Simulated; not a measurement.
**Co3W: which magnetic order is lowest**

Wanted: the moments of Co3W and the energy of each order that was tried.

Method: PBEsol; plane-wave spin-polarised DFT, collinear, default PAW files, self-consistent single point.

## (1) The structure

It takes space group Pm-3m (No. 221, cubic). Conventional cell: a = 3.567 Å, b = 3.567 Å, c = 3.567 Å, α = 90.00°, β = 90.00°, γ = 90.00°. Co has 8 Co at 2.52 Å and 4 W at 2.52 Å nearest. W has 12 Co at 2.52 Å nearest. Farther neighbours are not listed.

## (2) Run 1 (ferro +++)

The density is converged from the given moments; the state reached depends on that start.

All moments start parallel, the simplest order.

input.yaml reads:

```yaml
crystal:
  lattice:
    - [3.5668730067, 0.0, 0.0]
    - [0.0, 3.5668730067, 0.0]
    - [0.0, 0.0, 3.5668730067]
  atoms:
    - { symbol: Co, position: [0.5, 0.5, 0.0], spin: 2.0 }
    - { symbol: Co, position: [0.5, 0.0, 0.5], spin: 2.0 }
    - { symbol: Co, position: [0.0, 0.5, 0.5], spin: 2.0 }
    - { symbol: W, position: [0.0, 0.0, 0.0] }
magnetization:
  spin_polarized: true
kpoints:
  mp_grid: { grid: [10, 10, 10] }
hamiltonian:
  xc: pbesol
scf:
  occupations: { method: fermi_dirac, width: 0.05 }
  lower_state_search: "off"
checkpoint:
  write: ground.run
  compress: false
  write_wavefunctions: false
  write_every: 100000
```

Command:

```bash
$ dft run input.yaml --threads 2 --pin off --max-ram 5120MiB --backend cpu --events-out ev --progress --plain --runs-dir out
```

Numbers of over 12 decimals in the logs are rounded to 6 here.

The log of the run:

```text
Engine: dft, aarch64-unknown-linux-gnu
Pseudopotentials: kind: paw
Pseudopotential: Co, paw, valence charge 17, recommended cutoff 420 eV (normal), Co.paw
Pseudopotential: W, paw, valence charge 14, recommended cutoff 420 eV (normal), W.paw
Functional definition: PBEsol
  exchange = pbesol_x
  correlation = pbesol_c
Crystal: 4 atoms, lattice volume = 45.380 Å³
Basis set: ecut = 420 eV, 895 PW (Γ)
Bands: 43, of which v1, the nominal top of the filled ones, is band 33 counted from 1 (32 counted from 0)
Symmetry: 48 space group operations
Space group: Pm-3m (ITA 221), of the structure as read, at distance tolerance 3.6e-5 Å
Magnetic group: BNS 221.92 (UNI 1594), of the structure as read, at distance tolerance 3.6e-5 Å
k-points: 56 of 1000
Non-local potential: Co, projectors of the file, l = 0: 3, l = 1: 2, l = 2: 3, l = 3: 1
Non-local potential: W, projectors of the file, l = 0: 3, l = 1: 2, l = 2: 2, l = 3: 1
PAW form: soft (Blöchl's): semilocal exchange-correlation on the pseudo side does not see the compensation charge
PAW frozen core: Co, regenerated for the run's functional, and the local potential with it (the file was generated under x = pbe(κ = 0.804, μ = 0.219515), c = pbe(β = 0.066725))
PAW frozen core: W, regenerated for the run's functional, and the local potential with it (the file was generated under x = pbe(κ = 0.804, μ = 0.219515), c = pbe(β = 0.066725))
PAW one-centre angular grid: Co, 590 points (default); XC on 64 Gauss nodes
PAW one-centre angular grid: W, 590 points (default); XC on 64 Gauss nodes
Initial density: superposition of atomic densities (chi_scale 0.1, normalization cell)
Starting moments: Σ|m| = 6 μB on 3 of 4 sites
Initial wavefunctions: pseudopotential atomic-orbital guess
Functional: x = pbesol(κ = 0.804, μ = 0.123457), c = pbesol(β = 0.046)
SCF iter   1: F=—  HF=-25535.901973 eV  |F-HF|=—  |Δ(HF+E_count)|=         —  Δρ=1.54e-1 (↑1.33e-1 ↓1.54e-1)  dr2=6.39e0  dr2_m=7.81e0  M=1.335 μB ∫|m|=2.629 μB  β_m=0.30  ethr=3.10e-3  ⟨swp⟩=5.5  Hψ=15739  notcnv=0  defer=3
preconditioner: auto → Kerker (q_TF=auto, 2.897 Å⁻¹)  [metal: Δε(μ)=0.018 eV  Ē_g=8.064 eV  σ=0.050 eV  W_gap=0.09  n_scr=18 (ndim 8)  ℏωp=31.7 eV  f_vac=0.000  D(μ)=3.11/eV (n_scr^D=26)]
spin=Collinear: Kerker preconditioning applied to the charge; magnetization (m = ρ↑ − ρ↓) channel mixes plain (no charge-response kernel on spin).
SCF iter   2: F=—  HF=-25535.727790 eV  |F-HF|=—  |Δ(HF+E_count)|=   1.74e-1  Δρ=1.20e-1 (↑1.20e-1 ↓8.53e-2)  dr2=1.85e0  dr2_m=4.08e0  M=1.352 μB ∫|m|=2.530 μB  β_m=0.30  ethr=3.10e-3  ⟨swp⟩=2.0  Hψ=6491  notcnv=0  defer=276
SCF iter   3: F=—  HF=-25535.607639 eV  |F-HF|=—  |Δ(HF+E_count)|=   1.20e-1  Δρ=8.11e-2 (↑7.79e-2 ↓8.11e-2)  dr2=6.84e-1  dr2_m=2.54e0  M=1.167 μB ∫|m|=2.344 μB  β_m=0.30  ethr=2.84e-3  ⟨swp⟩=2.5  Hψ=7150  notcnv=0  defer=276
SCF iter   4: F=—  HF=-25535.665370 eV  |F-HF|=—  |Δ(HF+E_count)|=   5.77e-2  Δρ=6.17e-2 (↑6.17e-2 ↓5.08e-2)  dr2=1.04e-1  dr2_m=1.31e0  M=1.207 μB ∫|m|=2.269 μB  β_m=0.30  ethr=1.05e-3  ⟨swp⟩=2.4  Hψ=7425  notcnv=0  defer=270
SCF iter   5: F=—  HF=-25535.763087 eV  |F-HF|=—  |Δ(HF+E_count)|=   9.77e-2  Δρ=5.14e-2 (↑4.40e-2 ↓5.14e-2)  dr2=5.80e-2  dr2_m=9.40e-1  M=1.045 μB ∫|m|=2.080 μB  β_m=0.30  ethr=1.60e-4  ⟨swp⟩=2.3  Hψ=7044  notcnv=0  defer=264
SCF iter   6: F=—  HF=-25535.820248 eV  |F-HF|=—  |Δ(HF+E_count)|=   5.72e-2  Δρ=3.78e-2 (↑3.60e-2 ↓3.78e-2)  dr2=9.30e-4  dr2_m=5.67e-1  M=1.012 μB ∫|m|=1.972 μB  β_m=0.30  ethr=8.92e-5  ⟨swp⟩=2.6  Hψ=7370  notcnv=0  defer=264
SCF iter   7: F=—  HF=-25535.857225 eV  |F-HF|=—  |Δ(HF+E_count)|=   3.70e-2  Δρ=3.13e-2 (↑2.80e-2 ↓3.13e-2)  dr2=5.09e-3  dr2_m=3.65e-1  M=0.969 μB ∫|m|=1.867 μB  β_m=0.30  ethr=1.43e-6  ⟨swp⟩=2.0  Hψ=8262  notcnv=0  defer=264
SCF iter   8: F=—  HF=-25535.879521 eV  |F-HF|=—  |Δ(HF+E_count)|=   2.23e-2  Δρ=2.38e-2 (↑2.38e-2 ↓2.35e-2)  dr2=5.94e-5  dr2_m=2.32e-1  M=0.943 μB ∫|m|=1.782 μB  β_m=0.30  ethr=1.43e-6  ⟨swp⟩=2.0  Hψ=8284  notcnv=0  defer=264
Mixer restart at iter 8: flushing history
spin-set hold released at iteration 8 (site moments contracting): the magnetisation degrees of freedom join the quasi-Newton model from the next iteration; the mixer history was flushed
SCF iter   9: F=—  HF=-25535.893680 eV  |F-HF|=—  |Δ(HF+E_count)|=   1.42e-2  Δρ=1.94e-2 (↑1.90e-2 ↓1.94e-2)  dr2=1.17e-4  dr2_m=1.53e-1  M=0.917 μB ∫|m|=1.704 μB  β_m=0.51  ethr=9.13e-8  ⟨swp⟩=2.9  Hψ=9012  notcnv=0  defer=262
[...]
SCF iter  11: F=—  HF=-25535.924915 eV  |F-HF|=—  |Δ(HF+E_count)|=   2.12e-3  Δρ=3.58e-3 (↑3.58e-3 ↓3.24e-3)  dr2=6.25e-5  dr2_m=4.81e-3  M=0.743 μB ∫|m|=1.241 μB  β_m=0.75  ethr=9.13e-8  ⟨swp⟩=2.6  Hψ=10389  notcnv=0  defer=258
SCF iter  12: F=—  HF=-25535.927742 eV  |F-HF|=—  |Δ(HF+E_count)|=   2.83e-3  Δρ=2.27e-3 (↑2.27e-3 ↓1.66e-3)  dr2=1.60e-4  dr2_m=1.60e-3  M=0.690 μB ∫|m|=1.106 μB  β_m=0.88  ethr=9.13e-8  ⟨swp⟩=2.9  Hψ=9760  notcnv=0  defer=258
SCF iter  13: F=—  HF=-25535.929440 eV  |F-HF|=—  |Δ(HF+E_count)|=   1.70e-3  Δρ=9.78e-4 (↑4.17e-4 ↓9.78e-4)  dr2=1.65e-4  dr2_m=1.83e-4  M=0.602 μB ∫|m|=0.920 μB  β_m=0.94  ethr=9.13e-8  ⟨swp⟩=3.0  Hψ=9963  notcnv=0  defer=257
SCF iter  14: F=—  HF=-25535.929606 eV  |F-HF|=—  |Δ(HF+E_count)|=   1.66e-4  Δρ=3.17e-4 (↑3.17e-4 ↓2.92e-4)  dr2=2.93e-6  dr2_m=3.68e-5  M=0.568 μB ∫|m|=0.862 μB  β_m=0.97  ethr=9.13e-8  ⟨swp⟩=2.3  Hψ=8306  notcnv=0  defer=257
SCF iter  15: F=—  HF=-25535.929650 eV  |F-HF|=—  |Δ(HF+E_count)|=   4.36e-5  Δρ=2.17e-4 (↑2.17e-4 ↓1.34e-4)  dr2=3.81e-5  dr2_m=1.55e-6  M=0.544 μB ∫|m|=0.824 μB  β_m=0.98  ethr=4.51e-9  ⟨swp⟩=3.1  Hψ=9503  notcnv=0  defer=257
SCF iter  16: F=—  HF=-25535.929647 eV  |F-HF|=—  |Δ(HF+E_count)|=   2.72e-6  Δρ=3.33e-5 (↑3.33e-5 ↓2.65e-5)  dr2=3.86e-8  dr2_m=3.56e-7  M=0.537 μB ∫|m|=0.815 μB  β_m=0.95  ethr=1.54e-10  ⟨swp⟩=2.0  Hψ=14571  notcnv=0
SCF iter  17: F=—  HF=-25535.929647 eV  |F-HF|=—  |Δ(HF+E_count)|=   3.46e-7  Δρ=3.41e-5 (↑3.41e-5 ↓9.41e-6)  dr2=6.05e-7  dr2_m=7.75e-8  M=0.539 μB ∫|m|=0.817 μB  β_m=0.98  ethr=5.94e-11  ⟨swp⟩=3.0  Hψ=11911  notcnv=0
iter 18 did not close the SCF: its close was put off for a magnetic moment that had not settled (scf_convergence_deferred on its scf_iter line)
SCF iter  18: F=-25535.929647 eV  HF=-25535.929647 eV  |F-HF|=1.03e-9  |Δ(HF+E_count)|=   7.09e-9  Δρ=3.26e-6 (↑1.09e-6 ↓3.26e-6)  dr2=1.78e-9  dr2_m=1.84e-9  M=0.540 μB ∫|m|=0.819 μB  β_m=0.99  ethr=5.94e-11  ⟨swp⟩=1.0  Hψ=13806  notcnv=0
SCF iter  19: F=-25535.929647 eV  HF=-25535.929647 eV  |F-HF|=1.38e-10  |Δ(HF+E_count)|=   1.74e-9  Δρ=4.89e-7 (↑2.74e-7 ↓4.89e-7)  dr2=1.80e-10  dr2_m=9.21e-12  M=0.540 μB ∫|m|=0.819 μB  ethr=2.74e-12  ⟨swp⟩=1.0  Hψ=13635  notcnv=0
SCF 1 converged in 19 iterations: F = -25535.929647 eV  dr2 = 1.80e-10
  greatest PAW one-centre occupation: 1.000 electrons in one spin orbital (limit 2), on the Co atom at site 1 (counted from 0), in its partial waves of l = 0
SCF converged after 19 iterations
Magnetization: 0.5399 μB (32.7700 up, 32.2300 down)
Absolute magnetization: 0.8195 μB (∫|ρ↑−ρ↓|, with the PAW one-centre terms)
Spin contamination: 0.0106 ħ² per cell (⟨S²⟩ above its minimum at these occupations)
Per-site moments (μB) at R_I (Å): [(0.224203, 1.040391), (0.224203, 1.040391), (0.224203, 1.040391), (-0.066836, 1.040391)]
Free energy (F): -25535.929647 eV
Harris-Foulkes:  -25535.929647 eV  (|F-HF|=1.38e-10)
Internal energy: -25535.903953 eV  (E = F + TS)
E sigma→0 (E₀):  -25535.916800 eV
Entropy (-TS):   -0.025694 eV (-6.424 meV/atom)
Fermi energy:    21.364006 eV
--- Per-component energies (eV) ---
  E_band       = -698.837689
  E_kinetic    = 1821.907578
  E_local      = -9145.623447  (includes V_loc(G=0)·N_el)
  E_nonlocal   = 1365.589842
  E_hartree    = 3851.862967
  E_xc         = -742.162389
  E_vxc        = -857.136830  (∫ρ·V_xc dr)
  E_paw        = -12882.310415  (= ΣΔE_a)
  E_vpaw       = -1587.302276  (= ΣTr[D̂ρ^β])
  E_aug_tail   = 0.000104  (compensation charges beyond the density's cutoff)
  E_ewald      = -9805.955241
  E_core_change = 0.787050  (= ΣΔE_core)
  E_smearing   = -0.025694  (= −TS)
  E_closure    = 0.000000  (closes the sum)
  Σ components = -25535.929647   (vs F -25535.929647, Δ=0.00e0)
```

It took 9.6 s on 2 threads of Arm Neoverse V2, shared host; peak memory 0.42 GiB; 19 s of CPU time.

The column dr2 measures how far the density is from self-consistency, as an energy; F and HF (Harris–Foulkes) agree once it is small.

Site moment by atom:

| atom | site moment (μB) |
| --- | --- |
| Co1 | 0.224 |
| Co2 | 0.224 |
| Co3 | 0.224 |
| W4 | -0.067 |

The run ends ferromagnetic, with moments up to 0.224 μB.

## (3) Order 2, typed as antiferro q=(0,1/2,1/2) +−+−+−

Wavevectors q are in fractions of the reciprocal vectors of the first cell as typed.

Opposed moments come next; the k mesh has the same density, so that energies compare.

The cell is doubled to 8 atoms to hold this order.

input.yaml, the sections that differ from step 2:

```yaml
crystal:
  lattice:
    - [3.5668730067, 0.0, 0.0]
    - [0.0, 7.1337460134, 0.0]
    - [0.0, 3.5668730067, 3.5668730067]
  atoms:
    - { symbol: Co, position: [0.5, 0.25, 0.0], spin: 2.0 }
    - { symbol: Co, position: [0.5, 0.75, 0.0], spin: -2.0 }
    - { symbol: Co, position: [0.5, 0.75, 0.5], spin: 2.0 }
    - { symbol: Co, position: [0.5, 0.25, 0.5], spin: -2.0 }
    - { symbol: Co, position: [0.0, 0.0, 0.5], spin: 2.0 }
    - { symbol: Co, position: [0.0, 0.5, 0.5], spin: -2.0 }
    - { symbol: W, position: [0.0, 0.0, 0.0] }
    - { symbol: W, position: [0.0, 0.5, 0.0] }
kpoints:
  mp_grid: { grid: [10, 5, 10] }
# magnetization, hamiltonian, scf, checkpoint: as in step 2
```

The log of the run:

```text
[...]
Crystal: 8 atoms, lattice volume = 90.760 Å³
Basis set: ecut = 420 eV, 1783 PW (Γ)
Bands: 86, of which v1, the nominal top of the filled ones, is band 65 counted from 1 (64 counted from 0)
Symmetry: 4 space group operations
[...]
k-points: 108 of 500 (time reversal used)
[...]
Starting moments: Σ|m| = 12 μB on 6 of 8 sites
Starting magnetic order: antiferromagnet; a translation exchanges its spin sublattices: spin-degenerate at every k-point
[...]
SCF iter   1: F=—  HF=-51072.362271 eV  |F-HF|=—  |Δ(HF+E_count)|=         —  Δρ=1.11e-1 (↑1.11e-1 ↓1.11e-1)  dr2=1.13e1  dr2_m=8.84e0  M=0.000 μB ∫|m|=5.877 μB  β_m=0.30  ethr=3.10e-3  ⟨swp⟩=4.4  Hψ=28237  notcnv=0  defer=436
[...]
SCF iter  25: F=-51071.854659 eV  HF=-51071.854659 eV  |F-HF|=2.82e-8  |Δ(HF+E_count)|=   2.31e-8  Δρ=3.32e-6 (↑3.32e-6 ↓3.32e-6)  dr2=3.05e-8  dr2_m=6.53e-11  M=0.000 μB ∫|m|=0.000 μB  ethr=7.69e-11  ⟨swp⟩=1.0  Hψ=18637  notcnv=0
WARN: the starting moments were not kept: the SCF closed with an absolute magnetisation of 4.6e-5 μB, where they sum to 12 μB in size (6 sites). That is at most 0.1 of that sum. Measured as dr2_m measures the in/out step, that magnetisation stands 9.8e-10 eV from none, at or under the dr2_threshold of 1.0e-7 eV: it is no larger than a step whose dr2_m would equal this threshold. The system may hold no moment; this SC [...]
SCF 1 converged in 25 iterations: F = -51071.854659 eV  dr2 = 3.05e-8
[...]
SCF converged after 25 iterations
Magnetization: 0.0000 μB (65.0000 up, 65.0000 down)
Absolute magnetization: 0.0000 μB (∫|ρ↑−ρ↓|, with the PAW one-centre terms)
[...]
Per-site moments (μB) at R_I (Å): [(-8.821160524406556e-6, 1.040391), (8.821160524406556e-6, 1.040391), (-8.821160524682091e-6, 1.040391), (8.82116052468209e-6, 1.040391), (-3.835774959624546e-6, 1.040391), (3.835774959624547e-6, 1.040391), (2.1109533804142056e-8, 1.040391), (-2.110953380414207e-8, 1.040391)]
Free energy (F): -51071.854659 eV
[...]
Internal energy: -51071.787323 eV  (E = F + TS)
E sigma→0 (E₀):  -51071.820991 eV
Entropy (-TS):   -0.067336 eV (-8.417 meV/atom)
Fermi energy:    21.364710 eV
[...]
```

The job ended after 89 s (2 threads; peak memory 1.1 GiB; 3 min of CPU time).

The site moment vanishes on all atoms.

The run ends non-magnetic by the rule used here (no moment over 0.15 μB; the largest is 0.000), 0.579 meV an atom above the first run in free energy.

## (4) Start 3: antiferro q=(0,0,1/2) +−+−+−

A self-consistent run from these starting moments shows which magnetic state they lead to.

The cell is doubled to 8 atoms to hold this order.

This run holds the same structure in another cell (b 7.134 → 3.567 Å, c 5.044 → 7.134 Å, α 45.0 → 90.0°).

input.yaml, the sections that differ from step 3:

```yaml
crystal:
  lattice:
    - [3.5668730067, 0.0, 0.0]
    - [0.0, 3.5668730067, 0.0]
    - [0.0, 0.0, 7.1337460134]
  atoms:
    - { symbol: Co, position: [0.5, 0.5, 0.0], spin: 2.0 }
    - { symbol: Co, position: [0.5, 0.5, 0.5], spin: -2.0 }
    - { symbol: Co, position: [0.5, 0.0, 0.25], spin: 2.0 }
    - { symbol: Co, position: [0.5, 0.0, 0.75], spin: -2.0 }
    - { symbol: Co, position: [0.0, 0.5, 0.25], spin: 2.0 }
    - { symbol: Co, position: [0.0, 0.5, 0.75], spin: -2.0 }
    - { symbol: W, position: [0.0, 0.0, 0.0] }
    - { symbol: W, position: [0.0, 0.0, 0.5] }
kpoints:
  mp_grid: { grid: [10, 10, 5] }
# magnetization, hamiltonian, scf, checkpoint: as in step 3
```

The log of the run:

```text
[...]
Crystal: 8 atoms, lattice volume = 90.760 Å³
Basis set: ecut = 420 eV, 1779 PW (Γ)
Bands: 86, of which v1, the nominal top of the filled ones, is band 65 counted from 1 (64 counted from 0)
Symmetry: 8 space group operations
[...]
k-points: 63 of 500 (time reversal used)
[...]
Starting moments: Σ|m| = 12 μB on 6 of 8 sites
[...]
Free energy (F): -51071.854657 eV
[...]
Internal energy: -51071.787321 eV  (E = F + TS)
E sigma→0 (E₀):  -51071.820989 eV
Entropy (-TS):   -0.067336 eV (-8.417 meV/atom)
Fermi energy:    21.364722 eV
[...]
[key lines of the parts left out:]
SCF converged after 27 iterations
Magnetization: 0.0000 μB (65.0000 up, 65.0000 down)
```

Wall time 52 s (2 threads); peak memory 0.76 GiB; 1.7 min of CPU time.

The site moment vanishes on all atoms.

The run ends non-magnetic by the rule used here (no moment over 0.15 μB; the largest is 0.000), 0.580 meV an atom above the first run in free energy.

(Continued in part 2 of 2.)

[Logs and program files are shortened in this print: banners, set-up blocks, solver, clock and traceback lines can be left out without a mark of their own.]

[Logs are printed without paths, hosts, clocks, repeated set-up lines and the standing remarks that a program may print on its own settings, such as how far it seeks lower states.]

[Hosts, paths, dates, database ids (printed as entryN), source tags and the programs' standing remarks are cut or masked in the printed files.]

[Where a cell is said to come from a database of computed structures, the database is the Materials Project.]
